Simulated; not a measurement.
# Calculated records

```cif
data_aln
_symmetry_space_group_name_H-M 'Fm-3m'
_symmetry_Int_Tables_number 225
_cell_length_a 4.0102
_cell_length_b 4.0102
_cell_length_c 4.0102
_cell_angle_alpha 90.000
_cell_angle_beta 90.000
_cell_angle_gamma 90.000
_cell_volume 64.49
loop_
_atom_site_label
_atom_site_type_symbol
_atom_site_symmetry_multiplicity
_atom_site_Wyckoff_symbol
_atom_site_fract_x
_atom_site_fract_y
_atom_site_fract_z
_atom_site_occupancy
Al1 Al 4 b 0.50000 0.00000 0.00000 1
N1 N 4 a 0.00000 0.00000 0.00000 1
_calc_subject 'AlN (Fm-3m): phonons and vibrational spectra'
_calc_method 'DFT LDA, scalar-relativistic, plane waves, PAW; PAW set soft_1'
_calc_program 'unnamed code'
_calc_settings_of_one_run 'cutoff 420 eV, 12×12×12 k-mesh, 4×4×4 q-mesh, fixed occupations, PAW set soft 1'
_calc_cost '2 runs, 59 s in all on 4 threads of Arm Neoverse V1, shared host (the runs of this entry)'
_calc_notes 'The PAW files were made for PBE and serve the other functionals too. With the macroscopic field of the longitudinal modes the top of the zone-centre spectrum lies at 896 cm⁻¹, against 478 cm⁻¹ without it. These are harmonic frequencies at zero temperature: anharmonic shifts, linewidths and thermal expansion are left out.'
_calc_space_group_within_0p01_a 'Fm-3m'
_calc_volume_per_atom '8.06 Å³'
_calc_gap_on_the_k_mesh '4.71 eV'
_calc_highest_optical_mode_at_the_zone_centre_no_lo_to_term '478 cm⁻¹'
_calc_top_of_the_zone_centre_spectrum_with_the_field '896 cm⁻¹'
_calc_lowest_optical_zone_centre_mode '478 cm⁻¹'
_calc_mean_high_frequency_dielectric_constant '5.04'
_calc_mean_static_dielectric_constant '17.7'
_calc_largest_born_charge_third_of_the_trace '2.95 e'
_calc_lowest_mode_on_the_q_mesh_acoustic_modes_at_gamma_apart '220 cm⁻¹'
_calc_highest_frequency_on_the_path_or_at_a_solved_wavevector '896 cm⁻¹'
_calc_zero_point_energy_per_atom '92.9 meV'
_calc_heat_capacity_at_300_k '15.8 J/(mol atoms K)'
_calc_vibrational_entropy_at_300_k '10.1 J/(mol atoms K)'
_calc_debye_temperature_second_moment '976 K'
_calc_imaginary_modes_on_the_4x4x4_q_mesh 'none'
```

[Logs are printed without paths, hosts, clocks, repeated set-up lines and the standing remarks that a program may print on its own settings, such as how far it seeks lower states.]

[Hosts, paths, dates, database ids (printed as entryN), source tags and the programs' standing remarks are cut or masked in the printed files.]
